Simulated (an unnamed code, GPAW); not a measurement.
# Polarisability and absorbance of two-dimensional TePtSe (model structure)

Wanted: the polarisability per area and the absorbance of a TePtSe (model structure) sheet. The structure is a model built here, which may or may not match a known phase. The cell is first relaxed with the unnamed code.

Program: GPAW 26.7.0. Level of theory: DFT, RPBE, plane-wave PAW (GPAW data sets), scalar-relativistic, RPA, optical limit. Results are calculated unless marked as measured.

## (1) The starting structure

The cell holds 3 atoms: 1 Pt, 1 Te and 1 Se. Its edges and angles: a = 3.825 Å, b = 3.825 Å, c = 28.981 Å, α = 90.0°, β = 90.0°, γ = 120.0°. All Ni replaced by Pt in a single layer of NiTeSe. Vacuum lies along c. The height across the vacuum is the one that the program set for its solve, not the one typed.

## (2) Relaxation

Spectra hang on bond lengths, so the cell is first brought to its minimum.

This step: DFT, RPBE, plane-wave PAW, default files, scalar-relativistic, relaxation (unnamed code).

Input file input.yaml:

```yaml
crystal:
  lattice:
    - [3.8245744113, -2.9e-09, 0.0]
    - [-1.9122872032, 3.3121786003, 0.0]
    - [0.0, 0.0, 18.51915103]
  atoms:
    - { symbol: Pt, position: [0.3333333333, 0.6666666667, 0.50552657] }
    - { symbol: Te, position: [0.6666666667, 0.3333333333, 0.43006232] }
    - { symbol: Se, position: [0.0, 0.0, 0.56993768] }
  periodic: [true, true, false]
kpoints:
  mp_grid: { grid: [7, 7, 1] }
scf:
  occupations: { method: fermi_dirac, width: 0.05 }
hamiltonian:
  xc: rpbe
output:
  forces: true
  stress: true
relax:
  f_tol: 0.02
  max_steps: 50
  cell: {}
```

Run with:

```
dft run input.yaml --threads 1 --pin off --max-ram 4096MiB --backend cpu --events-out ev --progress --plain --runs-dir out
```

Numbers of over 12 decimals in the logs are rounded to 6 here.

Log:

```text
Warning: crystal.periodic: the lattice vector that does not repeat stood 0.000° off the slab's normal, 18.519 Å along it as the deck builds it. The run solves the slab on a vector along the normal, 28.981 Å long, with every atom where it was (on the deck's vector they left 15.93 Å outside them, and the widest stretch free of ions among them is 1.40 Å). A fractional position that the run reports is one of the run's ce [...]
crystal.periodic: the lattice vector that does not repeat stood 0.000° off the slab's normal, 18.519 Å along it as the deck builds it. The run solves the slab on a vector along the normal, 28.981 Å long, with every atom where it was (on the deck's vector they left 15.93 Å outside them, and the widest stretch free of ions among them is 1.40 Å). A fractional position that the run reports is one of the run's cell, which [...]
Engine: dft, aarch64-unknown-linux-gnu
Pseudopotentials: kind: paw
Pseudopotential: Pt, paw, valence charge 18, recommended cutoff 420 eV (normal), Pt.paw
Pseudopotential: Te, paw, valence charge 16, recommended cutoff 420 eV (normal), Te.paw
Pseudopotential: Se, paw, valence charge 16, recommended cutoff 420 eV (normal), Se.paw
Functional definition: RPBE
  parameter kappa = 0.804
  parameter beta = 0.066725
  exchange = rpbe_x(kappa = kappa, mu = beta*pi^2/3)
  correlation = pbe_c(beta = beta)
Crystal: 3 atoms, lattice volume = 367.119 Å³
Basis set: ecut = 420 eV, 7153 PW (Γ), exchange–correlation on 54×54×400 points (8 copies of the dense FFT grid, shifted against one another)
Bands: 30, of which v1, the nominal top of the filled ones, is band 25 counted from 1 (24 counted from 0)
Symmetry: 6 space group operations
Space group: P3m1 (ITA 156), of the structure as read, at distance tolerance 7.2e-5 Å
k-points: 8 of 49 (time reversal used)
Non-local potential: Pt, projectors of the file, l = 0: 3, l = 1: 2, l = 2: 2, l = 3: 1
Non-local potential: Te, projectors of the file, l = 0: 2, l = 1: 2, l = 2: 2, l = 3: 2
Non-local potential: Se, projectors of the file, l = 0: 2, l = 1: 2, l = 2: 3, l = 3: 1
PAW form: soft (Blöchl's): semilocal exchange-correlation on the pseudo side does not see the compensation charge
PAW frozen core: Pt, regenerated for the run's functional, and the local potential with it (the file was generated under x = pbe(κ = 0.804, μ = 0.219515), c = pbe(β = 0.066725))
PAW frozen core: Te, regenerated for the run's functional, and the local potential with it (the file was generated under x = pbe(κ = 0.804, μ = 0.219515), c = pbe(β = 0.066725))
PAW frozen core: Se, regenerated for the run's functional, and the local potential with it (the file was generated under x = pbe(κ = 0.804, μ = 0.219515), c = pbe(β = 0.066725))
PAW one-centre angular grid: Pt, 590 points (default); XC on 64 Gauss nodes
PAW one-centre angular grid: Te, 590 points (default); XC on 64 Gauss nodes
PAW one-centre angular grid: Se, 590 points (default); XC on 64 Gauss nodes
Initial density: superposition of atomic densities (neutral atoms: chi_scale 0, normalization atom), corrected by the library's trained network
Initial wavefunctions: pseudopotential atomic-orbital guess
Functional: x = rpbe, c = pbe(β = 0.066725)
SCF iter   1: F=—  HF=-25001.716885 eV  |F-HF|=—  |Δ(HF+E_count)|=         —  Δρ=1.40e-3  dr2=5.55e-3  ethr=1.77e-3  ⟨swp⟩=13.5  Hψ=1649  notcnv=0
preconditioner: auto → Resta (q_TF=auto, 1.957 Å⁻¹)  ε∞=2.0  [insulator: Δε(μ)=1.077 eV  Ē_g=9.067 eV  σ=0.050 eV  W_gap=1.00  n_scr=48 (ndim 8)  ℏωp=9.1 eV  f_vac=0.779  D(μ)=0.00/eV (n_scr^D=0)  ε∞_Penn≈2.0  vacuum switching on, ρ_ref=6.0e-3 e/Å³]
SCF iter   2: F=—  HF=-25001.713113 eV  |F-HF|=—  |Δ(HF+E_count)|=   3.77e-3  Δρ=6.88e-4  dr2=1.96e-3  ethr=1.11e-5  ⟨swp⟩=4.4  Hψ=749  notcnv=0  defer=2
SCF iter   3: F=—  HF=-25001.713447 eV  |F-HF|=—  |Δ(HF+E_count)|=   3.34e-4  Δρ=4.99e-4  dr2=1.40e-3  ethr=3.93e-6  ⟨swp⟩=3.1  Hψ=425  notcnv=0  defer=2
SCF iter   4: F=—  HF=-25001.713452 eV  |F-HF|=—  |Δ(HF+E_count)|=   5.24e-6  Δρ=1.14e-4  dr2=3.04e-4  ethr=2.79e-6  ⟨swp⟩=2.9  Hψ=415  notcnv=0  defer=2
SCF iter   5: F=—  HF=-25001.713453 eV  |F-HF|=—  |Δ(HF+E_count)|=   6.99e-7  Δρ=8.76e-5  dr2=1.43e-4  ethr=6.09e-7  ⟨swp⟩=2.9  Hψ=339  notcnv=0  defer=2
SCF iter   6: F=—  HF=-25001.713456 eV  |F-HF|=—  |Δ(HF+E_count)|=   3.20e-6  Δρ=3.93e-5  dr2=2.38e-5  ethr=2.87e-7  ⟨swp⟩=1.9  Hψ=299  notcnv=0  defer=2
SCF iter   7: F=—  HF=-25001.713418 eV  |F-HF|=—  |Δ(HF+E_count)|=   3.74e-5  Δρ=1.41e-5  dr2=3.30e-6  ethr=4.76e-8  ⟨swp⟩=2.4  Hψ=346  notcnv=0  defer=2
SCF iter   8: F=-25001.713419 eV  HF=-25001.713419 eV  |F-HF|=4.47e-8  |Δ(HF+E_count)|=   9.43e-7  Δρ=2.75e-6  dr2=7.52e-8  ethr=2.00e-10  ⟨swp⟩=6.2  Hψ=1317  notcnv=0
SCF 1 converged in 8 iterations: F = -25001.713419 eV  dr2 = 7.52e-8
  greatest PAW one-centre occupation: 1.000 electrons in one spin orbital (limit 2), on the Pt atom at site 0 (counted from 0), in its partial waves of l = 0
relax step   1: F+E_penalty+E_count = -25001.71341937 eV  Δ(F+E_penalty+E_count) = +0.000e0 eV  max|allowed force component| = 1.540e0 eV/Å  Δτ_max = 0.0000 Å  P = +5.750 N/m  Ω = 367.119 Å³  fix = [c, alpha, beta]  reactions: c +0.000 N/m  (8 SCF iters, dr2 threshold 1.00e-7 eV, accepted)
Crystal: 3 atoms, lattice volume = 377.063 Å³
Basis set: ecut = 420 eV, 7441 PW (Γ), exchange–correlation on 54×54×400 points (8 copies of the dense FFT grid, shifted against one another)
Initial density: handed on by an earlier stage of this run
Initial wavefunctions: those handed on with the density
iter 1 solved again at ethr=1.41e-4 eV; its pass at ethr=3.10e-3 eV (dr2=7.07e-2 eV) is discarded
SCF iter   1: F=—  HF=-25001.782191 eV  |F-HF|=—  |Δ(HF+E_count)|=         —  Δρ=5.04e-3  dr2=7.31e-2  ethr=1.41e-4  ⟨swp⟩=2.4  Hψ=1642  notcnv=0
preconditioner: auto → Resta (q_TF=auto, 1.948 Å⁻¹)  ε∞=2.2  [insulator: Δε(μ)=0.680 eV  Ē_g=8.317 eV  σ=0.050 eV  W_gap=1.00  n_scr=46 (ndim 8)  ℏωp=9.0 eV  f_vac=0.766  D(μ)=0.01/eV (n_scr^D=0)  ε∞_Penn≈2.2  vacuum switching on, ρ_ref=5.0e-3 e/Å³]
SCF iter   2: F=—  HF=-25001.778673 eV  |F-HF|=—  |Δ(HF+E_count)|=   3.52e-3  Δρ=3.15e-3  dr2=3.81e-2  ethr=1.41e-4  ⟨swp⟩=4.0  Hψ=542  notcnv=0
SCF iter   3: F=—  HF=-25001.778013 eV  |F-HF|=—  |Δ(HF+E_count)|=   6.60e-4  Δρ=1.96e-3  dr2=1.99e-2  ethr=7.63e-5  ⟨swp⟩=2.9  Hψ=377  notcnv=0  defer=1
SCF iter   4: F=—  HF=-25001.777690 eV  |F-HF|=—  |Δ(HF+E_count)|=   3.22e-4  Δρ=6.84e-4  dr2=1.62e-2  ethr=3.98e-5  ⟨swp⟩=2.9  Hψ=427  notcnv=0  defer=1
[...]
Crystal: 3 atoms, lattice volume = 385.491 Å³
Basis set: ecut = 420 eV, 7633 PW (Γ), exchange–correlation on 54×54×400 points (8 copies of the dense FFT grid, shifted against one another)
iter 1 solved again at ethr=3.74e-5 eV; its pass at ethr=3.10e-3 eV (dr2=1.87e-2 eV) is discarded
SCF iter   1: F=—  HF=-25001.900955 eV  |F-HF|=—  |Δ(HF+E_count)|=         —  Δρ=3.08e-3  dr2=1.90e-2  ethr=3.74e-5  ⟨swp⟩=2.8  Hψ=1694  notcnv=0
preconditioner: auto → Resta (q_TF=auto, 1.941 Å⁻¹)  ε∞=2.1  [insulator: Δε(μ)=1.027 eV  Ē_g=8.505 eV  σ=0.050 eV  W_gap=1.00  n_scr=46 (ndim 8)  ℏωp=8.9 eV  f_vac=0.777  D(μ)=0.00/eV (n_scr^D=0)  ε∞_Penn≈2.1  vacuum switching on, ρ_ref=5.2e-3 e/Å³]
SCF iter   2: F=—  HF=-25001.898468 eV  |F-HF|=—  |Δ(HF+E_count)|=   2.49e-3  Δρ=1.54e-3  dr2=3.76e-3  ethr=3.74e-5  ⟨swp⟩=2.5  Hψ=385  notcnv=0
SCF iter   3: F=—  HF=-25001.899042 eV  |F-HF|=—  |Δ(HF+E_count)|=   5.74e-4  Δρ=5.35e-4  dr2=6.15e-3  ethr=7.52e-6  ⟨swp⟩=3.9  Hψ=559  notcnv=0
SCF iter   4: F=—  HF=-25001.898804 eV  |F-HF|=—  |Δ(HF+E_count)|=   2.38e-4  Δρ=3.17e-4  dr2=3.71e-3  ethr=7.52e-6  ⟨swp⟩=2.8  Hψ=338  notcnv=0
SCF iter   5: F=—  HF=-25001.898582 eV  |F-HF|=—  |Δ(HF+E_count)|=   2.22e-4  Δρ=1.54e-4  dr2=4.52e-4  ethr=7.42e-6  ⟨swp⟩=1.9  Hψ=281  notcnv=0
SCF iter   6: F=—  HF=-25001.898546 eV  |F-HF|=—  |Δ(HF+E_count)|=   3.67e-5  Δρ=5.25e-5  dr2=2.44e-5  ethr=9.04e-7  ⟨swp⟩=2.0  Hψ=321  notcnv=0
SCF iter   7: F=—  HF=-25001.898537 eV  |F-HF|=—  |Δ(HF+E_count)|=   8.49e-6  Δρ=1.33e-5  dr2=5.54e-7  ethr=4.89e-8  ⟨swp⟩=2.8  Hψ=359  notcnv=0
SCF iter   8: F=-25001.898538 eV  HF=-25001.898538 eV  |F-HF|=3.18e-8  |Δ(HF+E_count)|=   7.64e-7  Δρ=3.26e-6  dr2=5.81e-8  ethr=6.00e-10  ⟨swp⟩=7.1  Hψ=1073  notcnv=0
SCF 3 converged in 8 iterations: F = -25001.898538 eV  dr2 = 5.81e-8
relax step   3: F+E_penalty+E_count = -25001.89853802 eV  Δ(F+E_penalty+E_count) = -1.217e-1 eV  max|allowed force component| = 2.258e-1 eV/Å  Δτ_max = 0.1210 Å  P = -0.215 N/m  Ω = 385.491 Å³  energy of the carried Pulay correction = -8.054e-4 eV  fix = [c, alpha, beta]  reactions: c -0.000 N/m  (8 SCF iters, dr2 threshold 3.00e-7 eV, accepted)
[...]
relax step   4: F+E_penalty+E_count = -25001.90157313 eV  Δ(F+E_penalty+E_count) = -3.035e-3 eV  max|allowed force component| = 4.668e-2 eV/Å  Δτ_max = 0.0220 Å  P = +0.045 N/m  Ω = 386.860 Å³  energy of the carried Pulay correction = -8.638e-4 eV  fix = [c, alpha, beta]  reactions: c +0.000 N/m  (6 SCF iters, dr2 threshold 3.00e-7 eV, accepted)
[...]
relax step   5: F+E_penalty+E_count = -25001.90168583 eV  Δ(F+E_penalty+E_count) = -1.127e-4 eV  max|allowed force component| = 1.306e-2 eV/Å  Δτ_max = 0.0023 Å  P = +0.010 N/m  Ω = 386.897 Å³  energy of the carried Pulay correction = -8.654e-4 eV  fix = [c, alpha, beta]  reactions: c +0.000 N/m  (5 SCF iters, dr2 threshold 1.36e-7 eV, accepted)
Initial wavefunctions: pseudopotential atomic-orbital guess (no wavefunctions were taken with the density)
iter 1 solved again at ethr=2.87e-6 eV; its pass at ethr=3.10e-3 eV (dr2=1.43e-3 eV) is discarded
SCF iter   1: F=—  HF=-25001.890632 eV  |F-HF|=—  |Δ(HF+E_count)|=         —  Δρ=2.51e-4  dr2=1.24e-5  ethr=2.87e-6  ⟨swp⟩=5.0  Hψ=2279  notcnv=0
eigensolver tolerance schedule: the retry pair's looser diagonalisation over-reported the residual by 114.90 of it (diagonalisation noise at 0.12 of the residual, at the tolerance the schedule requests for it); recorded, not acted on — ethr = c·dr2/N_el stays at c = 1.0e-1
preconditioner: auto → Resta (q_TF=auto, 1.940 Å⁻¹)  ε∞=2.1  [insulator: Δε(μ)=1.122 eV  Ē_g=8.546 eV  σ=0.050 eV  W_gap=1.00  n_scr=46 (ndim 8)  ℏωp=8.9 eV  f_vac=0.777  D(μ)=0.00/eV (n_scr^D=0)  ε∞_Penn≈2.1  vacuum switching on, ρ_ref=5.3e-3 e/Å³]
SCF iter   2: F=—  HF=-25001.898665 eV  |F-HF|=—  |Δ(HF+E_count)|=   8.03e-3  Δρ=1.26e-4  dr2=3.25e-6  ethr=2.48e-8  ⟨swp⟩=4.2  Hψ=637  notcnv=0
SCF iter   3: F=—  HF=-25001.901425 eV  |F-HF|=—  |Δ(HF+E_count)|=   2.76e-3  Δρ=6.02e-5  dr2=2.28e-6  ethr=6.50e-9  ⟨swp⟩=4.1  Hψ=532  notcnv=0
SCF iter   4: F=—  HF=-25001.902177 eV  |F-HF|=—  |Δ(HF+E_count)|=   7.52e-4  Δρ=3.02e-5  dr2=4.08e-6  ethr=4.56e-9  ⟨swp⟩=3.6  Hψ=429  notcnv=0
SCF iter   5: F=—  HF=-25001.902384 eV  |F-HF|=—  |Δ(HF+E_count)|=   2.07e-4  Δρ=1.29e-5  dr2=2.78e-6  ethr=4.56e-9  ⟨swp⟩=3.4  Hψ=399  notcnv=0
SCF iter   6: F=—  HF=-25001.902419 eV  |F-HF|=—  |Δ(HF+E_count)|=   3.46e-5  Δρ=4.72e-6  dr2=6.22e-8  ethr=4.56e-9  ⟨swp⟩=2.1  Hψ=330  notcnv=0
SCF iter   7: F=—  HF=-25001.902433 eV  |F-HF|=—  |Δ(HF+E_count)|=   1.38e-5  Δρ=1.52e-6  dr2=1.14e-8  ethr=1.24e-10  ⟨swp⟩=3.4  Hψ=422  notcnv=0
SCF iter   8: F=—  HF=-25001.902435 eV  |F-HF|=—  |Δ(HF+E_count)|=   2.51e-6  Δρ=2.69e-7  dr2=3.82e-10  ethr=2.28e-11  ⟨swp⟩=3.2  Hψ=391  notcnv=0
SCF iter   9: F=—  HF=-25001.902435 eV  |F-HF|=—  |Δ(HF+E_count)|=   1.47e-7  Δρ=6.49e-8  dr2=3.59e-11  ethr=1.00e-12  ⟨swp⟩=3.2  Hψ=499  notcnv=0
SCF iter  10: F=-25001.902435 eV  HF=-25001.902435 eV  |F-HF|=3.13e-10  |Δ(HF+E_count)|=   1.87e-9  Δρ=2.02e-8  dr2=5.39e-12  ethr=1.00e-12  ⟨swp⟩=9.2  Hψ=1396  notcnv=0
SCF 6 converged in 10 iterations: F = -25001.902435 eV  dr2 = 5.39e-12
relax step   6: F+E_penalty+E_count = -25001.90243544 eV  Δ(F+E_penalty+E_count) = -7.496e-4 eV  max|allowed force component| = 1.302e-2 eV/Å  Δτ_max = 0.0000 Å  P = +0.005 N/m  Ω = 386.897 Å³  fix = [c, alpha, beta]  reactions: c +0.000 N/m  stress off target by 5.23e-3 N/m on what of the cell is left free  SCF on the basis re-selected at this cell (its energy is not comparable with the rows above)  (10 SCF iters)
basis re-selected at this cell: Δ(F+E_penalty+E_count) = -7.496e-4 eV, ΔP = -0.005 N/m vs the last step (what re-selecting the basis moved, of the pressure what is left beyond the Pulay correction that the steps carried, after the strain that the cell walked since its last selection, with what the two solves' SCF thresholds leave and, on support functions, any second-order correction that the steps lacked; it is no m [...]
SCF converged after 10 iterations
Free energy (F): -25001.902435 eV
Harris-Foulkes:  -25001.902435 eV  (|F-HF|=3.13e-10)
Internal energy: -25001.902431 eV  (E = F + TS)
E sigma→0 (E₀):  -25001.902433 eV
Entropy (-TS):   -0.000005 eV (-0.002 meV/atom)
Fermi energy:    -4.654879 eV
--- Per-component energies (eV) ---
  E_band       = -1713.826224
  E_kinetic    = 933.815472
  E_local      = -105383.873321  (includes V_loc(G=0)·N_el)
  E_nonlocal   = -709.526744
  E_hartree    = 52198.461041
  E_xc         = -489.848951
  E_vxc        = -503.359192  (∫ρ·V_xc dr)
  E_paw        = -16056.349552  (= ΣΔE_a)
  E_vpaw       = -447.803636  (= ΣTr[D̂ρ^β])
  E_aug_tail   = -0.000576  (compensation charges beyond the density's cutoff)
  E_ewald      = 44505.771105
  E_core_change = -0.350905  (= ΣΔE_core)
  E_smearing   = -0.000005  (= −TS)
  E_closure    = 0.000000  (closes the sum)
  Σ components = -25001.902435   (vs F -25001.902435, Δ=0.00e0)
--- Forces (eV/Å), atoms counted from 1 ---
  atom   1  Pt     0.00000000    -0.00000000    -0.01301982
  atom   2  Te    -0.00000000     0.00000000     0.00230062
  atom   3  Se     0.00000000    -0.00000000     0.01071916
  max |Σ_I F_I| component: 3.67e-8 eV/Å
--- 2D stress c σ (N/m, compression-positive) ---
        0.005235      -0.000000      -0.000000
       -0.000000       0.005235      -0.000000
       -0.000000      -0.000000       0.000000
  P = ½ c Tr σ = 0.0052 N/m
--- Relaxed structure (5 steps of the walk, 5 accepted, 1 SCFs on fresh bases) ---
  F+E_penalty+E_count = -25001.90243544 eV   max|allowed force component| = 1.302e-2 eV/Å   (the final SCF, on the basis selected at the relaxed cell)
  cell:  # Å, volume = 386.8972 Å³
    - [3.926248, -2.9406588901915025e-9, 0]
    - [-1.963124, 3.400230, 0]
    - [0, 0, 28.980746]
  atoms:
    - { symbol: Pt, position: [0.333333, 0.666667, 0.321990] }
    - { symbol: Te, position: [0.666667, 0.333333, 0.273525] }
    - { symbol: Se, position: [3.7897208142551405e-19, 1.894860405161072e-18, 0.366540] }
```

It took 42 s on 1 thread of Arm Neoverse V2, shared host; peak memory 0.52 GiB.

With the open boundary the program solves in a cell lengthened to 29.0 Å along the normal; volumes below are of that cell.

The steps of the relaxation:

| step | energy less that of the first step (eV) | largest force component (eV/Å) | volume (Å³) |
| --- | --- | --- | --- |
| 1 | 0.0000 | 1.5399 | 367.12 |
| 2 | -0.0634 | 1.1198 | 377.06 |
| 3 | -0.1851 | 0.2258 | 385.49 |
| 4 | -0.1882 | 0.0467 | 386.86 |
| 5 | -0.1883 | 0.0131 | 386.90 |
| 6* | -0.1890 | 0.0130 | 386.90 |

Relaxation steps marked * repeat the geometry before them on a plane-wave basis chosen anew for their cell, so energy and pressure can jump there.

Forces are held to the 6 operations that the run works with; a distortion that breaks them can't arise in this run.

| cell as run | before | after | change |
| --- | --- | --- | --- |
| a (Å) | 3.825 | 3.926 | +2.7 % |
| b (Å) | 3.825 | 3.926 | +2.7 % |

The atoms that moved most (Å, along periodic axes as changes of fractional coordinates times the final cell, across vacuum about the mean position):

| atom | dx | dy | dz | length |
| --- | --- | --- | --- | --- |
| Se3 | 0.000 | 0.000 | 0.068 | 0.068 |
| Te2 | 0.000 | 0.000 | -0.037 | 0.037 |
| Pt1 | 0.000 | 0.000 | -0.030 | 0.030 |

The relaxed structure:

```xyz
3
Lattice="3.9262 0.0000 0.0000 -1.9631 3.4002 0.0000 0.0000 0.0000 28.9807" Properties=species:S:1:pos:R:3
Pt    0.0000    2.2668    9.3315
Te    1.9631    1.1334    7.9270
Se    0.0000    0.0000   10.6226
```

The relaxation ends with a largest force component of 0.013 eV/Å.

[end of part 1 of 2]

[Machine, clock and banner lines and Python warnings are left out of the logs.]

[Logs are printed without paths, hosts, clocks, repeated set-up lines and the standing remarks that a program may print on its own settings, such as how far it seeks lower states.]

[Hosts, paths, dates, database ids (printed as entryN), source tags and the programs' standing remarks are cut or masked in the printed files.]
